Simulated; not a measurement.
# How Au (Gold, Fm-3m) expands on warming

Wanted: α(T), C_P(T) and B(T) of Au (Gold) in the quasi-harmonic approximation.

Experimental results on record:
- volume expansion coefficient 42.8 1e-6/K near room temperature (given in “The thermal expansion of gold: point defect concentrations and pre-melting in a face-centred cubic metal”, 2018, pmc:5884389)

Calculated with an electronic-structure code; DFT LDA, scalar-relativistic, plane waves, PAW, in the first sound run; inputs show where later runs differ.

The database entry behind the starting cell differs from later determinations by our own check (0.1 to 0.3 % short, probably kX units), so it need not match the best structure at ambient conditions.

## 1. The starting structure

Symmetry: Fm-3m, No. 225, cubic system. The conventional cell has a = 4.070 Å, b = 4.070 Å, c = 4.070 Å, α = 90.00°, β = 90.00°, γ = 90.00°. Au has 12 Au at 2.88 Å nearest.

## 2. Probe on a coarse mesh

Before spending time, one coarse run tells the gap and the pressure of the starting cell.

Input file input.yaml:

```yaml
crystal:
  lattice:
    - [0.0, 2.035, 2.035]
    - [2.035, 0.0, 2.035]
    - [2.035, 2.035, 0.0]
  atoms:
    - { symbol: Au, position: [0.0, 0.0, 0.0] }
kpoints:
  mp_grid: { grid: [8, 8, 8] }
hamiltonian:
  xc: lda
scf:
  occupations: { method: gaussian, width: 0.1 }
  lower_state_search: "off"
output:
  forces: true
  stress: true
  eigenvalues: true
```

The run is started by

```console
$ dft run input.yaml --threads 8 --pin off --max-ram 16384MiB --backend cpu --events-out ev --progress --plain --runs-dir out
```

Numbers of over 12 decimals in the logs are rounded to 6 here.

The program printed:

```text
Engine: dft, aarch64-unknown-linux-gnu
Pseudopotentials: kind: paw
Pseudopotential: Au, paw, valence charge 19, recommended cutoff 420 eV (normal), Au.paw
Functional definition: SPW92
  exchange = slater_x
  correlation = pw_c
Crystal: 1 atoms, lattice volume = 16.855 Å³
Basis set: ecut = 420 eV, 331 PW (Γ)
Bands: 14, of which v1, the nominal top of the filled ones, is band 10 counted from 1 (9 counted from 0)
Symmetry: 48 space group operations
Space group: Fm-3m (ITA 225), of the structure as read, at distance tolerance 2.6e-5 Å
k-points: 29 of 512
Non-local potential: Au, projectors of the file, l = 0: 3, l = 1: 2, l = 2: 2, l = 3: 1
PAW form: soft (Blöchl's): semilocal exchange-correlation on the pseudo side does not see the compensation charge
PAW frozen core: Au, regenerated for the run's functional, and the local potential with it (the file was generated under x = pbe(κ = 0.804, μ = 0.219515), c = pbe(β = 0.066725))
PAW one-centre angular grid: Au, 590 points (default); XC on 64 Gauss nodes
Initial density: superposition of atomic densities (neutral atoms: chi_scale 0, normalization atom), corrected by the library's trained network
Initial wavefunctions: pseudopotential atomic-orbital guess
Functional: x = slater, c = lda
SCF iter   1: F=—  HF=-12864.913806 eV  |F-HF|=—  |Δ(HF+E_count)|=         —  Δρ=7.64e-3  dr2=5.41e-3  ethr=1.77e-3  ⟨swp⟩=4.7  Hψ=2045  notcnv=0
preconditioner: auto → none  [insulator: Δε(μ)=0.247 eV  Ē_g=16.094 eV  σ=0.100 eV  W_gap=0.84  n_scr=8 (ndim 8)  ℏωp=30.0 eV  f_vac=0.000  D(μ)=0.64/eV (n_scr^D=0)  ε∞_Penn≈4.5]
SCF iter   2: F=—  HF=-12864.912309 eV  |F-HF|=—  |Δ(HF+E_count)|=   1.50e-3  Δρ=3.03e-3  dr2=4.47e-4  ethr=2.85e-5  ⟨swp⟩=2.3  Hψ=749  notcnv=0
SCF iter   3: F=—  HF=-12864.912173 eV  |F-HF|=—  |Δ(HF+E_count)|=   1.37e-4  Δρ=1.51e-3  dr2=7.39e-5  ethr=2.35e-6  ⟨swp⟩=2.7  Hψ=641  notcnv=0
SCF iter   4: F=—  HF=-12864.912159 eV  |F-HF|=—  |Δ(HF+E_count)|=   1.33e-5  Δρ=3.48e-4  dr2=3.87e-6  ethr=3.89e-7  ⟨swp⟩=1.3  Hψ=406  notcnv=0
iter 5 did not close the SCF: its close was put off for the readings that it lacked (scf_convergence_deferred on its scf_iter line)
SCF iter   5: F=-12864.912159 eV  HF=-12864.912159 eV  |F-HF|=9.71e-9  |Δ(HF+E_count)|=   6.11e-7  Δρ=3.53e-5  dr2=4.24e-8  ethr=2.03e-8  ⟨swp⟩=1.7  Hψ=415  notcnv=0
SCF iter   6: F=-12864.912159 eV  HF=-12864.912159 eV  |F-HF|=3.64e-12  |Δ(HF+E_count)|=   3.24e-9  Δρ=1.86e-6  dr2=1.20e-10  ethr=2.23e-10  ⟨swp⟩=3.5  Hψ=1353  notcnv=0
SCF 1 converged in 6 iterations: F = -12864.912159 eV  dr2 = 1.20e-10
  greatest PAW one-centre occupation: 1.003 electrons in one spin orbital (limit 2), on the Au atom at site 0 (counted from 0), in its partial waves of l = 0
SCF converged after 6 iterations
Free energy (F): -12864.912159 eV
Harris-Foulkes:  -12864.912159 eV  (|F-HF|=3.64e-12)
Internal energy: -12864.908973 eV  (E = F + TS)
E sigma→0 (E₀):  -12864.910566 eV
Entropy (-TS):   -0.003186 eV (-3.186 meV/atom)
Fermi energy:    20.510862 eV
--- Per-component energies (eV) ---
  E_band       = -209.229197
  E_kinetic    = 605.323133
  E_local      = -1694.170022  (includes V_loc(G=0)·N_el)
  E_nonlocal   = 81.399882
  E_hartree    = 720.258709
  E_xc         = -226.849007
  E_vxc        = -275.193172  (∫ρ·V_xc dr)
  E_paw        = -9423.464515  (= ΣΔE_a)
  E_vpaw       = -367.108024  (= ΣTr[D̂ρ^β])
  E_aug_tail   = 0.001361  (compensation charges beyond the density's cutoff)
  E_ewald      = -2927.931232
  E_core_change = 0.522718  (= ΣΔE_core)
  E_smearing   = -0.003186  (= −TS)
  E_closure    = 0.000000  (closes the sum)
  Σ components = -12864.912159   (vs F -12864.912159, Δ=0.00e0)
--- Forces (eV/Å), atoms counted from 1 ---
  atom   1  Au     0.00000000    -0.00000000     0.00000000
  max |Σ_I F_I| component: 8.22e-32 eV/Å
--- Stress (GPa, compression-positive) ---
       -2.051511      -0.000000       0.000000
        0.000000      -2.051511       0.000000
        0.000000       0.000000      -2.051511
  P = ⅓ Tr σ = -2.0515 GPa (-20.515 kbar)
--- Band table (eV; the first three rows and the last of 29) ---
  k-point 0: bands = [... 6 lower, 15.8226, 15.8226, 17.3955, 17.3955, 35.0224, 39.0219, 39.0219, 39.0219]
  k-point 1: bands = [... 6 lower, 15.9915, 15.9915, 17.3344, 17.3344, 35.5096, 36.5010, 39.6547, 39.6547]
  k-point 2: bands = [... 6 lower, 16.1119, 16.1119, 17.5609, 17.5609, 31.7645, 36.1223, 40.5326, 40.5326]
  k-point 28: bands = [... 6 lower, 15.3357, 17.2252, 18.9618, 25.2328, 26.8587, 26.8587, 30.0722, 43.1517]
```

It took 0.87 s on 8 threads of Arm Neoverse V1, shared host; peak memory 0.25 GiB; 1.4 s of CPU time.

Reading the cycles: dr2 is the Hartree energy of the density residual (eV), the measure of convergence; HF is the Harris–Foulkes estimate of the energy, which meets the free energy F at convergence.

Numbers from this step:

* pressure: -2.052 GPa
* volume per atom: 16.85 Å³/atom
* gap on the k-mesh: 0 eV

The start is under -2.1 GPa at this level and looks like a metal on this mesh.

## 3. Finding the static equilibrium

Phonons are second derivatives about a minimum, so cell and atoms are relaxed first, inside the symmetry of the start.

input.yaml, the sections that differ from step 2:

```yaml
kpoints:
  mp_grid: { grid: [18, 18, 18] }
relax:
  adjacent_minimum: "off"
  f_tol: 0.005
  max_steps: 80
  cell: { stress_tol: 0.05 }
# crystal, hamiltonian, scf, output: as in step 2
```

The program printed:

```text
[...]
Crystal: 1 atoms, lattice volume = 16.855 Å³
Basis set: ecut = 420 eV, 331 PW (Γ)
Bands: 14, of which v1, the nominal top of the filled ones, is band 10 counted from 1 (9 counted from 0)
Symmetry: 48 space group operations
[...]
k-points: 195 of 5832
[...]
SCF iter   1: F=—  HF=-12864.954484 eV  |F-HF|=—  |Δ(HF+E_count)|=         —  Δρ=7.92e-3  dr2=6.47e-3  ethr=1.77e-3  ⟨swp⟩=4.6  Hψ=13725  notcnv=0
[...]
SCF iter   6: F=-12864.952459 eV  HF=-12864.952459 eV  |F-HF|=1.46e-11  |Δ(HF+E_count)|=  1.75e-10  Δρ=3.77e-7  dr2=1.57e-11  ethr=4.24e-12  ⟨swp⟩=2.3  Hψ=8870  notcnv=0
SCF 1 converged in 6 iterations: F = -12864.952459 eV  dr2 = 1.57e-11
[...]
relax step   1: F+E_penalty+E_count = -12864.95245884 eV  Δ(F+E_penalty+E_count) = +0.000e0 eV  max|allowed force component| = 0.000e0 eV/Å  Δτ_max = 0.0000 Å  P = -2.965 GPa  Ω = 16.855 Å³  (6 SCF iters, dr2 threshold 1.00e-7 eV, accepted)
Crystal: 1 atoms, lattice volume = 16.078 Å³
[...]
iter 1 solved again at ethr=9.32e-6 eV; its pass at ethr=3.10e-3 eV (dr2=1.77e-3 eV) is discarded
[...]
SCF iter   6: F=-12864.945061 eV  HF=-12864.945061 eV  |F-HF|=3.64e-10  |Δ(HF+E_count)|=   2.40e-8  Δρ=4.32e-6  dr2=1.09e-9  ethr=5.26e-10  ⟨swp⟩=3.6  Hψ=7376  notcnv=0
SCF 2 converged in 6 iterations: F = -12864.945061 eV  dr2 = 1.09e-9
relax step   2: F+E_penalty+E_count = -12864.94506136 eV  Δ(F+E_penalty+E_count) = +7.397e-3 eV  max|allowed force component| = 0.000e0 eV/Å  Δτ_max = 0.0000 Å  P = +6.608 GPa  Ω = 16.078 Å³  energy of the carried Pulay correction = +2.087e-4 eV  (6 SCF iters, dr2 threshold 1.00e-7 eV, rejected (line search))
Crystal: 1 atoms, lattice volume = 16.606 Å³
[...]
SCF iter   7: F=-12864.955032 eV  HF=-12864.955032 eV  |F-HF|=1.82e-12  |Δ(HF+E_count)|=  6.91e-11  Δρ=1.34e-7  dr2=1.11e-12  ethr=1.00e-12  ⟨swp⟩=3.7  Hψ=11786  notcnv=0
SCF 3 converged in 7 iterations: F = -12864.955032 eV  dr2 = 1.11e-12
relax step   3: F+E_penalty+E_count = -12864.95503218 eV  Δ(F+E_penalty+E_count) = -2.573e-3 eV  max|allowed force component| = 0.000e0 eV/Å  Δτ_max = 0.0000 Å  P = -0.226 GPa  Ω = 16.606 Å³  energy of the carried Pulay correction = +6.571e-5 eV  (7 SCF iters, accepted)
[...]
relax step   4: F+E_penalty+E_count = -12864.95505117 eV  Δ(F+E_penalty+E_count) = -1.900e-5 eV  max|allowed force component| = 0.000e0 eV/Å  Δτ_max = 0.0000 Å  P = +0.008 GPa  Ω = 16.586 Å³  energy of the carried Pulay correction = +7.108e-5 eV  (2 SCF iters, dr2 threshold 1.00e-7 eV, accepted)
[...]
SCF iter   5: F=-12864.954978 eV  HF=-12864.954978 eV  |F-HF|=1.82e-12  |Δ(HF+E_count)|=  3.27e-11  Δρ=2.75e-8  dr2=2.72e-14  ethr=1.00e-12  ⟨swp⟩=5.0  Hψ=10106  notcnv=0
SCF 5 converged in 5 iterations: F = -12864.954978 eV  dr2 = 2.72e-14
relax step   5: F+E_penalty+E_count = -12864.95497848 eV  Δ(F+E_penalty+E_count) = +7.270e-5 eV  max|allowed force component| = 0.000e0 eV/Å  Δτ_max = 0.0000 Å  P = +0.011 GPa  Ω = 16.586 Å³  stress off target by 1.14e-2 GPa  SCF on the basis re-selected at this cell (its energy is not comparable with the rows above)  (5 SCF iters)
basis re-selected at this cell: Δ(F+E_penalty+E_count) = +7.270e-5 eV, ΔP = +0.003 GPa vs the last step (what re-selecting the basis moved, of the pressure what is left beyond the Pulay correction that the steps carried, after the strain that the cell walked since its last selection, with what the two solves' SCF thresholds leave and, on support functions, any second-order correction that the steps lacked; it is no measure of the basis error at this ecutwfc). This SCF's stress stands 1.14e-2 GPa from its target on what of the cell is left free (relax.cell.stress_tol is 5.00e-2 GPa) and its largest allowed force component is 0.00e0 eV/Å (relax.f_tol is 5.00e-3 eV/Å): [rest of the remark cut]
SCF converged after 5 iterations
Free energy (F): -12864.954978 eV
[...]
Internal energy: -12864.953504 eV  (E = F + TS)
E sigma→0 (E₀):  -12864.954241 eV
Entropy (-TS):   -0.001474 eV (-1.474 meV/atom)
Fermi energy:    20.997133 eV
[...]
--- Stress (GPa, compression-positive) ---
        0.011381      -0.000000       0.000000
       -0.000000       0.011381       0.000000
       -0.000000       0.000000       0.011381
  P = ⅓ Tr σ = 0.0114 GPa (0.114 kbar)
--- Band table (eV; the first three rows and the last of 195) ---
  k-point 0: bands = [... 6 lower, 16.1812, 16.1812, 17.7974, 17.7974, 35.4527, 39.5420, 39.5420, 39.5420]
  k-point 1: bands = [... 6 lower, 16.2207, 16.2207, 17.7788, 17.7788, 35.5904, 38.8486, 39.6797, 39.6797]
  k-point 2: bands = [... 6 lower, 16.3237, 16.3237, 17.7408, 17.7408, 35.9209, 37.3884, 40.0715, 40.0715]
  k-point 194: bands = [... 6 lower, 16.0588, 17.6795, 19.4084, 25.8018, 26.6642, 28.0425, 30.6371, 43.1400]
--- Relaxed structure (4 steps of the walk, 3 accepted, 1 SCFs on fresh bases) ---
  F+E_penalty+E_count = -12864.95497848 eV   max|allowed force component| = 0.000e0 eV/Å   (the final SCF, on the basis selected at the relaxed cell)
  cell:  # Å, volume = 16.5864 Å³
    - [0, 2.024139, 2.024139]
    - [2.024139, 0, 2.024139]
    - [2.024139, 2.024139, 0]
  atoms:
    - { symbol: Au, position: [0.0, 0.0, 0.0] }
```

Elapsed: 2.4 s, on 8 threads; peak memory 0.34 GiB.

Relaxation path:

```csv
step,energy less that of the first step (eV),largest force component (eV/Å),pressure (GPa),volume (Å³)
1,0.0000,0.0000,-2.96,16.85
2,0.0074,0.0000,6.61,16.08
3,-0.0026,0.0000,-0.23,16.61
4,-0.0026,0.0000,0.01,16.59
5*,-0.0025,0.0000,0.01,16.59
```

Relaxation steps marked * repeat the geometry before them on a plane-wave basis chosen anew for their cell, so energy and pressure can jump there. Relaxation step 2 was tried and not accepted.

```csv
"conventional cell, symmetrised",before,after,change
a (Å),4.070,4.048,-0.5 %
b (Å),4.070,4.048,-0.5 %
c (Å),4.070,4.048,-0.5 %
volume (Å³/atom),16.85,16.59,-1.6 %
```

Final coordinates:

```cif
data_structure
_symmetry_space_group_name_H-M 'P 1'
_symmetry_Int_Tables_number 1
_cell_length_a 2.8626
_cell_length_b 2.8626
_cell_length_c 2.8626
_cell_angle_alpha 60.000
_cell_angle_beta 60.000
_cell_angle_gamma 60.000
_cell_volume 16.59
loop_
_atom_site_label
_atom_site_type_symbol
_atom_site_fract_x
_atom_site_fract_y
_atom_site_fract_z
_atom_site_occupancy
Au1 Au 0.00000 0.00000 0.00000 1
```

This step gave:

```yaml
pressure: 0.01138 GPa
volume_per_atom: 16.59 Å³/atom
```

The relaxation ends with a pressure of 0.01 GPa.

## 4. Tight relaxation

The relaxation is repeated with tighter thresholds on force and stress, since phonons are sensitive to what is left; a change of mesh or smearing in the input moves the cell too.

Input file input.yaml:

```yaml
crystal:
  lattice:
    - [0.0, 2.024139143, 2.024139143]
    - [2.024139143, 0.0, 2.024139143]
    - [2.024139143, 2.024139143, 0.0]
  atoms:
    - { symbol: Au, position: [0.0, 0.0, 0.0] }
kpoints:
  mp_grid: { grid: [20, 20, 20] }
hamiltonian:
  xc: lda
scf:
  occupations: { method: methfessel_paxton, width: 0.2 }
  lower_state_search: "off"
output:
  forces: true
  stress: true
  eigenvalues: true
relax:
  adjacent_minimum: "off"
  f_tol: 0.001
  max_steps: 60
  cell: { stress_tol: 0.01 }
```

The program printed:

```text
[...]
Crystal: 1 atoms, lattice volume = 16.586 Å³
Basis set: ecut = 420 eV, 331 PW (Γ)
Bands: 14, of which v1, the nominal top of the filled ones, is band 10 counted from 1 (9 counted from 0)
Symmetry: 48 space group operations
[...]
k-points: 256 of 8000
[...]
k-point 2: bands = [... 6 lower, 16.3025, 16.3025, 17.7506, 17.7506, 35.8568, 37.7057, 39.9797, 39.9797]
  k-point 255: bands = [... 6 lower, 15.6810, 17.6206, 19.4117, 25.7792, 27.3717, 27.3717, 30.6330, 43.7371]
--- Relaxed structure (3 steps of the walk, 2 accepted, 1 SCFs on fresh bases) ---
[...]
cell:  # Å, volume = 16.5842 Å³
    - [0, 2.024052, 2.024052]
    - [2.024052, 0, 2.024052]
    - [2.024052, 2.024052, 0]
  atoms:
    - { symbol: Au, position: [0.0, 0.0, 0.0] }
[key lines of the parts left out:]
SCF converged after 3 iterations
Free energy (F): -12864.954275 eV
Fermi energy:    20.991090 eV
P = ⅓ Tr σ = -0.0001 GPa (-0.001 kbar)
```

Wall time 2.3 s (8 threads); peak memory 0.35 GiB.

Little changed from the start: no atom moved by 0.005 Å and no cell edge by 0.1 %.

Numbers from this step:

```yaml
pressure: -1.29e-4 GPa
volume_per_atom: 16.58 Å³/atom
```

The residual pressure is -1.3e-4 GPa, small enough for phonons.

[end of part 1 of 4]

[Logs are printed without paths, hosts, clocks, repeated set-up lines and the standing remarks that a program may print on its own settings, such as how far it seeks lower states.]

[Hosts, paths, dates, database ids (printed as entryN), source tags and the programs' standing remarks are cut or masked in the printed files.]

[A step with changed settings may run another functional than the one named; its input shows which.]
